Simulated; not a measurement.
System: AlIn2N3 (Cmc2_1).

```cif
data_structure
_symmetry_space_group_name_H-M 'P 1'
_symmetry_Int_Tables_number 1
_cell_length_a 5.9398
_cell_length_b 5.9398
_cell_length_c 5.5000
_cell_angle_alpha 90.000
_cell_angle_beta 90.000
_cell_angle_gamma 59.843
_cell_volume 167.79
loop_
_atom_site_label
_atom_site_type_symbol
_atom_site_fract_x
_atom_site_fract_y
_atom_site_fract_z
_atom_site_occupancy
Al1 Al 0.34124 0.65876 0.98922 1
Al2 Al 0.65876 0.34124 0.48922 1
In3 In 0.98830 0.33541 0.98712 1
In4 In 0.66459 0.01171 0.98712 1
In5 In 0.01171 0.66459 0.48712 1
In6 In 0.33541 0.98830 0.48712 1
N7 N 0.96886 0.33296 0.38564 1
N8 N 0.66704 0.03114 0.38564 1
N9 N 0.03114 0.66704 0.88564 1
N10 N 0.33296 0.96886 0.88564 1
N11 N 0.36864 0.63136 0.33727 1
N12 N 0.63136 0.36864 0.83727 1
```

The cell and positions are those that the Materials Project relaxed with its own functionals (PBE, PBE+U or r2SCAN), kept fixed.

Gaps computed with an electronic-structure code without a self-energy: PBE 0.88 eV, PBE+SOC 0.88 eV, r2SCAN 1.22 eV and HSE06 1.91 eV.

Estimate the G0W0@PBE gap with 6×6×4 mesh, 920 empty bands, screening to 180 eV, PAW set soft_1 files.

About 1.63 eV: on its mesh the run moves the gap from 0.88 eV by +0.75 eV. Among the scalar-relativistic levels given, HSE06 is nearest (+0.28 eV). Bands and cutoff are finite, so the gap is not at the basis limit. The miss can reach some tenths of an eV and take either sign; the mesh is an error of its own. The 6×6×4 mesh is coarse for this cell (its supercell is 22 Å along the shortest edge). The RPA ε∞ on it, from the PBE start, is 7.28, 7.31 and 7.50; such meshes misread the long-range screening, most where the gap is narrow. The many-body steps are scalar-relativistic: spin-orbit coupling is not in them.

Measured cost of this study's runs, whether or not they are used above (AlIn2N3, 12 atoms, k-mesh 6×6×4), all on 1 × NVIDIA H100 80GB HBM3 (shared by up to 6 runs) with 2 threads of AMD EPYC 7R13 (Zen 3), shared host:

| run | level | cutoff | empty bands | screening cutoff | frequencies | wall time |
| --- | --- | --- | --- | --- | --- | --- |
| SCF and bands | PBE | 420 eV | – | – | – | 11 s |
| G0W0 | PBE | 420 eV | 920 | 180 eV | contour deformation | 14 min |
| SCF and bands | HSE06 | 420 eV | – | – | – | 2.2 min |
| SCF and bands | r2SCAN | 500 eV | – | – | – | 12 s |
| SCF and bands | PBE, spin-orbit | 420 eV | – | – | – | 18 s |

[Paths, hosts, dates, memory and timing lines, banners, echoed tables and standing remarks are left out of the program output.]

[Logs are printed without paths, hosts, clocks, repeated set-up lines and the standing remarks that a program may print on its own settings, such as how far it seeks lower states.]

[Runs of the session that timed out or met a known fault of the program may be left out.]

[Cells called generated may have been cut or substituted from an entry of the Crystallography Open Database or the Materials Project.]

[Hosts, paths, dates, database ids (printed as entryN), source tags and the programs' standing remarks are cut or masked in the printed files.]
